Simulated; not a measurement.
## The substitutional impurity vanadium_Al in AlN (P6_3mc) at charge 0

Wanted: the geometry of vanadium_Al at charge 0 in AlN (P6_3mc), and the states that it brings. We take a cell of 96 host atoms with 1 Al taken out and 1 V put in.

Main program and level: unnamed code; plane-wave PAW DFT, PBE; relaxation and single points of a defect supercell.

## (1) The starting structure

The cell holds 96 atoms: 47 Al, 48 N and 1 V. Its edges and angles: a = 10.844 Å, b = 10.844 Å, c = 10.036 Å, α = 90.0°, β = 90.0°, γ = 120.0°. It derives from AlN (space group P6_3mc). Nearest the centre at fractional (0.667, 0.667, 0.500): V77 at 0.00 Å, N82 at 1.90 Å, N84 at 1.90 Å, N83 at 1.90 Å, N92 at 1.91 Å, Al73 at 3.09 Å, Al75 at 3.09 Å, Al74 at 3.09 Å.

Known beforehand: the electronic dielectric constant, (4.48, 4.48, 4.70), and the static one, (8.29, 8.29, 9.84), from a response run on this crystal (DFPT, PBE) at that run's own cell.

The cell's shortest repeat is 10.0 Å.

The run is spin-polarised, with the moment locked to 2 μB.

## (2) Geometry, PBE

Random displacements of about 0.05 Å break the site symmetry at the start, so that the relaxation can reach a distorted minimum if there is one. Forces are taken at the zone centre alone. The moment is locked at 2 μB to get this spin state; other moments, where tried, are runs of their own.

The input, q0_M2.relax_smeared/input.yaml:

```yaml
crystal:
  lattice:
    - [9.39088498, 5.42182997, 0.0]
    - [-9.39088498, 5.42182997, 0.0]
    - [0.0, 0.0, 10.03558267]
  atoms:
    - { symbol: Al, position: [0.0, 0.16666667, 0.25010949] }
    - { symbol: Al, position: [0.16666667, 0.0, 0.25010949] }
    - { symbol: Al, position: [0.33333333, 0.33333333, 0.25010949] }
    - { symbol: Al, position: [0.0, 0.33333333, 0.50010948] }
    - { symbol: Al, position: [0.16666667, 0.16666667, 0.50010948] }
    - { symbol: Al, position: [0.33333333, 0.0, 0.50010948] }
    - { symbol: "N", position: [0.0, 0.33333333, 0.19088552] }
    - { symbol: "N", position: [0.16666667, 0.16666667, 0.19088552] }
    - { symbol: "N", position: [0.33333333, 0.0, 0.19088552] }
    - { symbol: "N", position: [0.0, 0.16666667, 0.44088552] }
    - { symbol: "N", position: [0.16666667, 0.0, 0.44088552] }
    - { symbol: "N", position: [0.33333333, 0.33333333, 0.44088552] }
    - { symbol: Al, position: [0.0, 0.16666667, 0.75010949] }
    - { symbol: Al, position: [0.16666667, 0.0, 0.75010949] }
    - { symbol: Al, position: [0.33333333, 0.33333333, 0.75010949] }
    - { symbol: Al, position: [0.0, 0.33333333, 1.00010948] }
    - { symbol: Al, position: [0.16666667, 0.16666667, 1.00010948] }
    - { symbol: Al, position: [0.33333333, 0.0, 1.00010948] }
    - { symbol: "N", position: [0.0, 0.33333333, 0.69088552] }
    - { symbol: "N", position: [0.16666667, 0.16666667, 0.69088552] }
    - { symbol: "N", position: [0.33333333, 0.0, 0.69088552] }
    - { symbol: "N", position: [0.0, 0.16666667, 0.94088552] }
    - { symbol: "N", position: [0.16666667, 0.0, 0.94088552] }
    - { symbol: "N", position: [0.33333333, 0.33333333, 0.94088552] }
    - { symbol: Al, position: [0.0, 0.66666667, 0.25010949] }
    - { symbol: Al, position: [0.16666667, 0.5, 0.25010949] }
    - { symbol: Al, position: [0.33333333, 0.83333333, 0.25010949] }
    - { symbol: Al, position: [0.0, 0.83333333, 0.50010948] }
    - { symbol: Al, position: [0.16666667, 0.66666667, 0.50010948] }
    - { symbol: Al, position: [0.33333333, 0.5, 0.50010948] }
    - { symbol: "N", position: [0.0, 0.83333333, 0.19088552] }
    - { symbol: "N", position: [0.16666667, 0.66666667, 0.19088552] }
    - { symbol: "N", position: [0.33333333, 0.5, 0.19088552] }
    - { symbol: "N", position: [0.0, 0.66666667, 0.44088552] }
    - { symbol: "N", position: [0.16666667, 0.5, 0.44088552] }
    - { symbol: "N", position: [0.33333333, 0.83333333, 0.44088552] }
    - { symbol: Al, position: [0.0, 0.66666667, 0.75010949] }
    - { symbol: Al, position: [0.16666667, 0.5, 0.75010949] }
    - { symbol: Al, position: [0.33333333, 0.83333333, 0.75010949] }
    - { symbol: Al, position: [0.0, 0.83333333, 1.00010948] }
    - { symbol: Al, position: [0.16666667, 0.66666667, 1.00010948] }
    - { symbol: Al, position: [0.33333333, 0.5, 1.00010948] }
    - { symbol: "N", position: [0.0, 0.83333333, 0.69088552] }
    - { symbol: "N", position: [0.16666667, 0.66666667, 0.69088552] }
    - { symbol: "N", position: [0.33333333, 0.5, 0.69088552] }
    - { symbol: "N", position: [0.0, 0.66666667, 0.94088552] }
    - { symbol: "N", position: [0.16666667, 0.5, 0.94088552] }
    - { symbol: "N", position: [0.33333333, 0.83333333, 0.94088552] }
    - { symbol: Al, position: [0.5, 0.16666667, 0.25010949] }
    - { symbol: Al, position: [0.66666667, 0.0, 0.25010949] }
    - { symbol: Al, position: [0.83333333, 0.33333333, 0.25010949] }
    - { symbol: Al, position: [0.5, 0.33333333, 0.50010948] }
    - { symbol: Al, position: [0.66666667, 0.16666667, 0.50010948] }
    - { symbol: Al, position: [0.83333333, 0.0, 0.50010948] }
    - { symbol: "N", position: [0.5, 0.33333333, 0.19088552] }
    - { symbol: "N", position: [0.66666667, 0.16666667, 0.19088552] }
    - { symbol: "N", position: [0.83333333, 0.0, 0.19088552] }
    - { symbol: "N", position: [0.5, 0.16666667, 0.44088552] }
    - { symbol: "N", position: [0.66666667, 0.0, 0.44088552] }
    - { symbol: "N", position: [0.83333333, 0.33333333, 0.44088552] }
    - { symbol: Al, position: [0.5, 0.16666667, 0.75010949] }
    - { symbol: Al, position: [0.66666667, 0.0, 0.75010949] }
    - { symbol: Al, position: [0.83333333, 0.33333333, 0.75010949] }
    - { symbol: Al, position: [0.5, 0.33333333, 1.00010948] }
    - { symbol: Al, position: [0.66666667, 0.16666667, 1.00010948] }
    - { symbol: Al, position: [0.83333333, 0.0, 1.00010948] }
    - { symbol: "N", position: [0.5, 0.33333333, 0.69088552] }
    - { symbol: "N", position: [0.66666667, 0.16666667, 0.69088552] }
    - { symbol: "N", position: [0.83333333, 0.0, 0.69088552] }
    - { symbol: "N", position: [0.5, 0.16666667, 0.94088552] }
    - { symbol: "N", position: [0.66666667, 0.0, 0.94088552] }
    - { symbol: "N", position: [0.83333333, 0.33333333, 0.94088552] }
    - { symbol: Al, position: [0.5, 0.66666667, 0.25010949] }
    - { symbol: Al, position: [0.66666667, 0.5, 0.25010949] }
    - { symbol: Al, position: [0.83333333, 0.83333333, 0.25010949] }
    - { symbol: Al, position: [0.5, 0.83333333, 0.50010948] }
    - { symbol: V, position: [0.66666667, 0.66666667, 0.50010948], spin: 2.0 }
    - { symbol: Al, position: [0.83333333, 0.5, 0.50010948] }
    - { symbol: "N", position: [0.5, 0.83333333, 0.19088552] }
    - { symbol: "N", position: [0.66666667, 0.66666667, 0.19088552] }
    - { symbol: "N", position: [0.83333333, 0.5, 0.19088552] }
    - { symbol: "N", position: [0.5, 0.66666667, 0.44088552] }
    - { symbol: "N", position: [0.66666667, 0.5, 0.44088552] }
    - { symbol: "N", position: [0.83333333, 0.83333333, 0.44088552] }
    - { symbol: Al, position: [0.5, 0.66666667, 0.75010949] }
    - { symbol: Al, position: [0.66666667, 0.5, 0.75010949] }
    - { symbol: Al, position: [0.83333333, 0.83333333, 0.75010949] }
    - { symbol: Al, position: [0.5, 0.83333333, 1.00010948] }
    - { symbol: Al, position: [0.66666667, 0.66666667, 1.00010948] }
    - { symbol: Al, position: [0.83333333, 0.5, 1.00010948] }
    - { symbol: "N", position: [0.5, 0.83333333, 0.69088552] }
    - { symbol: "N", position: [0.66666667, 0.66666667, 0.69088552] }
    - { symbol: "N", position: [0.83333333, 0.5, 0.69088552] }
    - { symbol: "N", position: [0.5, 0.66666667, 0.94088552] }
    - { symbol: "N", position: [0.66666667, 0.5, 0.94088552] }
    - { symbol: "N", position: [0.83333333, 0.83333333, 0.94088552] }
  host:
    repeats: [2, 2, 2]
    atoms:
      - { symbol: Al, position: [0.0, 0.33333333, 0.50021897] }
      - { symbol: Al, position: [0.33333333, 0.0, 0.50021897] }
      # ... 10 more atoms of the perfect host
basis:
  ecutwfc: 420
  xc_grid: 2
hamiltonian:
  xc: pbe
kpoints:
  mp_grid: { grid: [1, 1, 1] }
magnetization:
  spin_polarized: true
  initial_magnetization: 2
  spin_locking: { lock_magnetization: hard }
scf:
  occupations: { method: fermi_dirac, width: 0.01 }
  max_iter: 100
output:
  forces: true
  charged_corrections:
    epsilon: [4.48, 4.48, 4.7]
    static_epsilon: [8.29, 8.29, 9.84]
    defect_position: [0.666667, 0.666667, 0.500109]
relax:
  f_tol: 0.01
  max_steps: 80
  random_displacement: { amplitude: 0.05, seed: 2601 }
checkpoint:
  write: "../q0_M2.relax_smeared.run"
  compress: false
  write_wavefunctions: true
  write_every: 100000
```

Command:

```sh
$ dft run input.yaml --threads 4 --pin off --max-ram 9420MiB --backend cpu --events-out ev --progress --plain --runs-dir out
```

Numbers of over 12 decimals in the logs are rounded to 6 here.

What it wrote:

```text
[... repeated set-up lines and file paths are left out, and long positions are rounded to six places ...]
Engine: dft, aarch64-unknown-linux-gnu
Pseudopotentials: kind: paw
Pseudopotential: Al, paw, valence charge 3, recommended cutoff 420 eV (normal), Al.paw
Pseudopotential: N, paw, valence charge 5, recommended cutoff 420 eV (normal), N.paw
Pseudopotential: V, paw, valence charge 13, recommended cutoff 420 eV (normal), V.paw
Functional definition: PBE
  parameter kappa = 0.804
  parameter beta = 0.066725
  exchange = pbe_x(kappa = kappa, mu = beta*pi^2/3)
  correlation = pbe_c(beta = beta)
Crystal: 96 atoms, lattice volume = 1021.939 Å³
Basis set: ecut = 420 eV, 20001 PW (Γ), exchange–correlation on 150×150×144 points (8 copies of the dense FFT grid, shifted against one another)
Bands: 294, of which v1, the nominal top of the filled ones, is band 197 counted from 1 (196 counted from 0)
Symmetry: 1 space group operations
k-points: 1
Non-local potential: Al, projectors of the file, l = 0: 2, l = 1: 2, l = 2: 1
Non-local potential: N, projectors of the file, l = 0: 2, l = 1: 2, l = 2: 1
Non-local potential: V, projectors of the file, l = 0: 3, l = 1: 2, l = 2: 3, l = 3: 1
PAW form: soft (Blöchl's): semilocal exchange-correlation on the pseudo side does not see the compensation charge
PAW one-centre angular grid: Al, 110 points (default); XC on 64 Gauss nodes
PAW one-centre angular grid: N, 110 points (default); XC on 64 Gauss nodes
PAW one-centre angular grid: V, 590 points (default); XC on 64 Gauss nodes
Initial density: superposition of atomic densities (chi_scale 0.1, normalization cell, long waves kept (reshape's long-wave potential 0.26 eV rms))
Starting moments: Σ|m| = 2 μB on 1 of 96 sites
Initial wavefunctions: pseudopotential atomic-orbital guess
Functional: x = pbe(κ = 0.804, μ = 0.219515), c = pbe(β = 0.066725)
SCF iter   1: F=—  HF=-46803.641927 eV  |F-HF|=—  |Δ(HF+E_count)|=         —  Δρ=6.92e-2 (↑6.92e-2 ↓6.88e-2)  dr2=2.49e2  dr2_m=2.05e-1  M=2.000 μB ∫|m|=2.297 μB  β_m=0.30  ethr=3.10e-3  ⟨swp⟩=6.0  Hψ=2255  notcnv=0  defer=116
preconditioner: auto → Resta (q_TF=auto, 2.328 Å⁻¹)  ε∞=3.7  [insulator: Δε(μ)=1.225 eV  Ē_g=13.776 eV  σ=0.010 eV  W_gap=1.00  n_scr=216 (ndim 8)  ℏωp=22.8 eV  f_vac=0.000  D(μ)=0.00/eV (n_scr^D=0)  ε∞_Penn≈3.7]
spin=Collinear: Resta preconditioning applied to the charge; magnetization (m = ρ↑ − ρ↓) channel mixes plain (no charge-response kernel on spin).
SCF iter   2: F=—  HF=-46748.519895 eV  |F-HF|=—  |Δ(HF+E_count)|=    5.51e1  Δρ=3.36e-2 (↑3.36e-2 ↓3.31e-2)  dr2=5.78e1  dr2_m=1.91e-1  M=2.000 μB ∫|m|=2.159 μB  β_m=0.42  ethr=3.10e-3  ⟨swp⟩=3.0  Hψ=1093  notcnv=0  defer=184
SCF iter   3: F=—  HF=-46734.367905 eV  |F-HF|=—  |Δ(HF+E_count)|=    1.42e1  Δρ=1.63e-2 (↑1.63e-2 ↓1.63e-2)  dr2=7.97e0  dr2_m=2.09e-2  M=2.000 μB ∫|m|=2.283 μB  β_m=0.47  ethr=3.10e-3  ⟨swp⟩=2.5  Hψ=949  notcnv=0  defer=184
SCF iter   4: F=—  HF=-46733.617069 eV  |F-HF|=—  |Δ(HF+E_count)|=   7.51e-1  Δρ=1.04e-2 (↑1.04e-2 ↓8.13e-3)  dr2=2.41e0  dr2_m=6.29e-2  M=2.000 μB ∫|m|=2.146 μB  β_m=0.53  ethr=2.02e-3  ⟨swp⟩=3.0  Hψ=1087  notcnv=0  defer=184
SCF iter   5: F=—  HF=-46733.504459 eV  |F-HF|=—  |Δ(HF+E_count)|=   1.13e-1  Δρ=1.79e-3 (↑1.79e-3 ↓1.76e-3)  dr2=1.34e-1  dr2_m=3.54e-4  M=2.000 μB ∫|m|=2.162 μB  β_m=0.53  ethr=6.11e-4  ⟨swp⟩=4.0  Hψ=965  notcnv=0  defer=178
SCF iter   6: F=—  HF=-46733.513496 eV  |F-HF|=—  |Δ(HF+E_count)|=   9.04e-3  Δρ=6.93e-4 (↑6.52e-4 ↓6.93e-4)  dr2=1.45e-2  dr2_m=2.15e-4  M=2.000 μB ∫|m|=2.162 μB  β_m=0.73  ethr=3.39e-5  ⟨swp⟩=2.0  Hψ=808  notcnv=0  defer=178
SCF iter   7: F=—  HF=-46733.526240 eV  |F-HF|=—  |Δ(HF+E_count)|=   1.27e-2  Δρ=3.44e-4 (↑3.44e-4 ↓2.57e-4)  dr2=3.83e-3  dr2_m=3.84e-5  M=2.000 μB ∫|m|=2.158 μB  β_m=0.76  ethr=3.69e-6  ⟨swp⟩=3.5  Hψ=837  notcnv=0  defer=178
SCF iter   8: F=—  HF=-46733.526452 eV  |F-HF|=—  |Δ(HF+E_count)|=   2.13e-4  Δρ=9.60e-5 (↑9.15e-5 ↓9.60e-5)  dr2=3.69e-4  dr2_m=3.03e-6  M=2.000 μB ∫|m|=2.155 μB  β_m=0.78  ethr=9.72e-7  ⟨swp⟩=2.5  Hψ=822  notcnv=0  defer=178
SCF iter   9: F=—  HF=-46733.527545 eV  |F-HF|=—  |Δ(HF+E_count)|=   1.09e-3  Δρ=3.78e-5 (↑3.78e-5 ↓3.63e-5)  dr2=4.83e-5  dr2_m=1.99e-6  M=2.000 μB ∫|m|=2.155 μB  β_m=0.76  ethr=9.37e-8  ⟨swp⟩=2.0  Hψ=982  notcnv=0  defer=178
SCF iter  10: F=—  HF=-46733.527547 eV  |F-HF|=—  |Δ(HF+E_count)|=   1.94e-6  Δρ=1.31e-5 (↑1.31e-5 ↓6.02e-6)  dr2=3.81e-6  dr2_m=2.45e-7  M=2.000 μB ∫|m|=2.155 μB  β_m=0.80  ethr=1.23e-8  ⟨swp⟩=2.0  Hψ=754  notcnv=0  defer=178
SCF iter  11: F=-46733.527546 eV  HF=-46733.527547 eV  |F-HF|=6.06e-7  |Δ(HF+E_count)|=   3.19e-8  Δρ=4.84e-6 (↑4.84e-6 ↓3.78e-6)  dr2=7.48e-7  dr2_m=1.59e-8  M=2.000 μB ∫|m|=2.155 μB  ethr=6.35e-10  ⟨swp⟩=3.0  Hψ=1382  notcnv=0
SCF 1 converged in 11 iterations: F = -46733.527546 eV  dr2 = 7.48e-7
  greatest PAW one-centre occupation: 1.000 electrons in one spin orbital (limit 2), on the V atom at site 76 (counted from 0), in its partial waves of l = 0
relax step   1: F+E_penalty+E_count = -46733.52754639 eV  Δ(F+E_penalty+E_count) = +0.000e0 eV  max|allowed force component| = 2.713e0 eV/Å  Δτ_max = 0.0000 Å  (11 SCF iters, dr2 threshold 2.50e-6 eV, accepted)
[... the SCF cycles and remarks between the steps are left out from here to the last step ...]
relax step   2: F+E_penalty+E_count = -46735.42763084 eV  Δ(F+E_penalty+E_count) = -1.900e0 eV  max|allowed force component| = 1.126e0 eV/Å  Δτ_max = 0.0635 Å  (6 SCF iters, dr2 threshold 1.00e-4 eV, accepted)
relax step   3: F+E_penalty+E_count = -46736.21903630 eV  Δ(F+E_penalty+E_count) = -7.914e-1 eV  max|allowed force component| = 5.155e-2 eV/Å  Δτ_max = 0.0698 Å  (6 SCF iters, dr2 threshold 7.92e-5 eV, accepted)
relax step   4: F+E_penalty+E_count = -46736.21904040 eV  Δ(F+E_penalty+E_count) = -4.101e-6 eV  max|allowed force component| = 5.153e-2 eV/Å  Δτ_max = 0.0000 Å  (5 SCF iters, accepted)
relax step   5: F+E_penalty+E_count = -46736.22059027 eV  Δ(F+E_penalty+E_count) = -1.550e-3 eV  max|allowed force component| = 6.118e-3 eV/Å  Δτ_max = 0.0043 Å  (6 SCF iters, dr2 threshold 1.66e-7 eV, accepted)
iter 1 solved again at ethr=1.09e-11 eV; its pass at ethr=3.10e-3 eV (dr2=4.28e-8 eV) is discarded
SCF iter   1: F=—  HF=-46736.220590 eV  |F-HF|=—  |Δ(HF+E_count)|=         —  Δρ=1.39e-6 (↑1.39e-6 ↓1.09e-6)  dr2=4.24e-8  dr2_m=2.25e-9  M=2.000 μB ∫|m|=2.179 μB  β_m=0.30  ethr=1.09e-11  ⟨swp⟩=1.0  Hψ=1638  notcnv=0  defer=184
SCF iter   2: F=-46736.220590 eV  HF=-46736.220590 eV  |F-HF|=6.25e-9  |Δ(HF+E_count)|=   3.30e-9  Δρ=1.01e-6 (↑1.01e-6 ↓7.36e-7)  dr2=1.85e-8  dr2_m=1.41e-9  M=2.000 μB ∫|m|=2.179 μB  ethr=1.08e-11  ⟨swp⟩=2.0  Hψ=990  notcnv=0
SCF 6 converged in 2 iterations: F = -46736.220590 eV  dr2 = 1.85e-8
relax step   6: F+E_penalty+E_count = -46736.22059028 eV  Δ(F+E_penalty+E_count) = -1.165e-8 eV  max|allowed force component| = 6.066e-3 eV/Å  Δτ_max = 0.0000 Å  (2 SCF iters, accepted)
NSCF: frozen V_eff on 1 k-points
the band table was solved once a step of the walk had ended and its energy, with any forces and stress, was formed, with the checks that follow a solve (2799 applications of the Hamiltonian). They found nothing against the state; [...]
SCF converged after 2 iterations
Magnetization: 2.0000 μB (198.0000 up, 196.0000 down)
Absolute magnetization: 2.1819 μB (∫|ρ↑−ρ↓|, with the PAW one-centre terms)
Spin contamination: 0.0115 ħ² per cell (⟨S²⟩ above its minimum at these occupations)
Per-site moments (μB) at R_I (Å): [(4.806378858498409e-5, 0.783967), (4.806990497557498e-5, 0.783968), (1.761472870702634e-5, 0.784187), [... 93 left out ...]
Free energy (F): -46736.220590 eV
Harris-Foulkes:  -46736.220590 eV  (|F-HF|=6.25e-9)
Internal energy: -46736.220590 eV  (E = F + TS)
E sigma→0 (E₀):  -46736.220590 eV
Fermi energy:    10.155026 (↑ 10.155026, ↓ 9.063453) eV
--- Per-component energies (eV) ---
  E_band       = 450.344735
  E_kinetic    = 7930.561302
  E_local      = -12785.497214  (includes V_loc(G=0)·N_el)
  E_nonlocal   = 2599.741165
  E_hartree    = 4658.333974
  E_xc         = -4967.242055
  E_vxc        = -5303.525039  (∫ρ·V_xc dr)
  E_paw        = -29209.538324  (= ΣΔE_a)
  E_vpaw       = -1307.608211  (= ΣTr[D̂ρ^β])
  E_aug_tail   = 0.004985  (compensation charges beyond the density's cutoff)
  E_ewald      = -14962.584423
  E_smearing   = -0.000000  (= −TS)
  E_closure    = 0.000000  (closes the sum)
  Σ components = -46736.220590   (vs F -46736.220590, Δ=0.00e0)
--- Forces (eV/Å), atoms counted from 1 ---
  atom   1  Al    -0.00019404    -0.00009093     0.00042107
  atom   2  Al     0.00037934    -0.00041770    -0.00008582
  [... 70 atoms left out ...]
  atom  73  Al    -0.00112491     0.00048468    -0.00043232
  atom  74  Al     0.00123849     0.00076931    -0.00081467
  atom  75  Al    -0.00050582     0.00077234    -0.00044296
  [... 1 atom left out ...]
  atom  77  V      0.00021381    -0.00010631    -0.00607613
  [... 4 atoms left out ...]
  atom  82  N     -0.00123228    -0.00079011     0.00142323
  atom  83  N      0.00041855    -0.00081079     0.00145639
  atom  84  N      0.00031004     0.00079397     0.00148389
  atom  85  Al    -0.00049921    -0.00038857     0.00050731
  [... 1 atom left out ...]
  atom  87  Al    -0.00025076     0.00030222     0.00130433
  [... 4 atoms left out ...]
  atom  92  N      0.00029938     0.00000714     0.00223738
  [... 4 atoms left out ...]
  max |Σ_I F_I| component: 9.67e-4 eV/Å
--- Band table (eV) ---
  k-point 0 ↑: bands = ["-55.4426", "-29.3840", "-29.3840", "-29.3098", [... 286 left out ...] "17.2057", "17.2058", "17.2407", "17.2877"]
  k-point 0 ↓: bands = ["-53.7074", "-27.7563", "-27.7562", "-27.4513", [... 286 left out ...] "17.2168", "17.2168", "17.2458", "17.2936"]
--- Relaxed structure (6 steps of the walk, 6 accepted, 0 SCFs on fresh bases) ---
  F+E_penalty+E_count = -46736.22059028 eV   max|allowed force component| = 6.066e-3 eV/Å
  atoms:
    - { symbol: Al, position: [0.000173, 0.167336, 0.250262] }
    - { symbol: Al, position: [0.167030, 0.000483, 0.250267] }
    [... 70 atoms left out ...]
    - { symbol: Al, position: [0.498291, 0.667002, 0.248855] }
    - { symbol: Al, position: [0.666698, 0.498589, 0.248851] }
    - { symbol: Al, position: [0.835121, 0.835422, 0.248848] }
    [... 1 atom left out ...]
    - { symbol: V, position: [0.666712, 0.667015, 0.494465] }
    [... 4 atoms left out ...]
    - { symbol: N, position: [0.492519, 0.667011, 0.438899] }
    - { symbol: N, position: [0.666707, 0.492815, 0.438895] }
    - { symbol: N, position: [0.840901, 0.841211, 0.438895] }
    - { symbol: Al, position: [0.499761, 0.667015, 0.750787] }
    [... 1 atom left out ...]
    - { symbol: Al, position: [0.833656, 0.833964, 0.750782] }
    [... 4 atoms left out ...]
    - { symbol: N, position: [0.666707, 0.667017, 0.695682] }
    [... 4 atoms left out ...]
```

Run time: 82 s. Hardware: 4 threads of Arm Neoverse V1, shared host; peak memory 2 GiB; 5.2 min of CPU time.

Step by step:

```tsv
step	energy less that of the first step (eV)	largest force component (eV/Å)
1	0.0000	2.7131
2	-1.9001	1.1255
3	-2.6915	0.0516
4	-2.6915	0.0515
5	-2.6930	0.0061
6	-2.6930	0.0061
```

The atoms that moved most (Å, from the sites as typed, ahead of the random displacement, the mean shift of all atoms taken out):

```tsv
atom	dx	dy	dz	length
N84	0.000	0.082	-0.022	0.085
N83	0.071	-0.041	-0.022	0.085
N82	-0.071	-0.041	-0.022	0.084
V77	0.000	0.000	-0.059	0.059
N92	0.000	0.000	0.046	0.046
N80	0.000	0.000	0.024	0.024
Al54	-0.011	0.021	0.005	0.024
Al78	0.024	-0.001	0.005	0.024
```

The largest force component ends at 0.0061 eV/Å, within the tolerance of 0.01 eV/Å. The energy fell by 2.69 eV, counted from the randomly displaced start.

Neighbours of V77 at the end:

```tsv
atom	distance (Å)
N82	1.969
N84	1.969
N83	1.970
N92	2.019
N80	3.020
Al73	3.068
Al75	3.068
Al74	3.068
```

(Part 1 of 2 ends here.)

[Logs are printed without paths, hosts, clocks, repeated set-up lines and the standing remarks that a program may print on its own settings, such as how far it seeks lower states.]

[Hosts, paths, dates, database ids (printed as entryN), source tags and the programs' standing remarks are cut or masked in the printed files.]

[A defect's name tells the site on which it was built; relaxed atoms can leave that site.]

[For some hosts the program warned that the k-mesh of the response run may be too coarse for force constants and the static dielectric constant; such warnings are not shown here.]
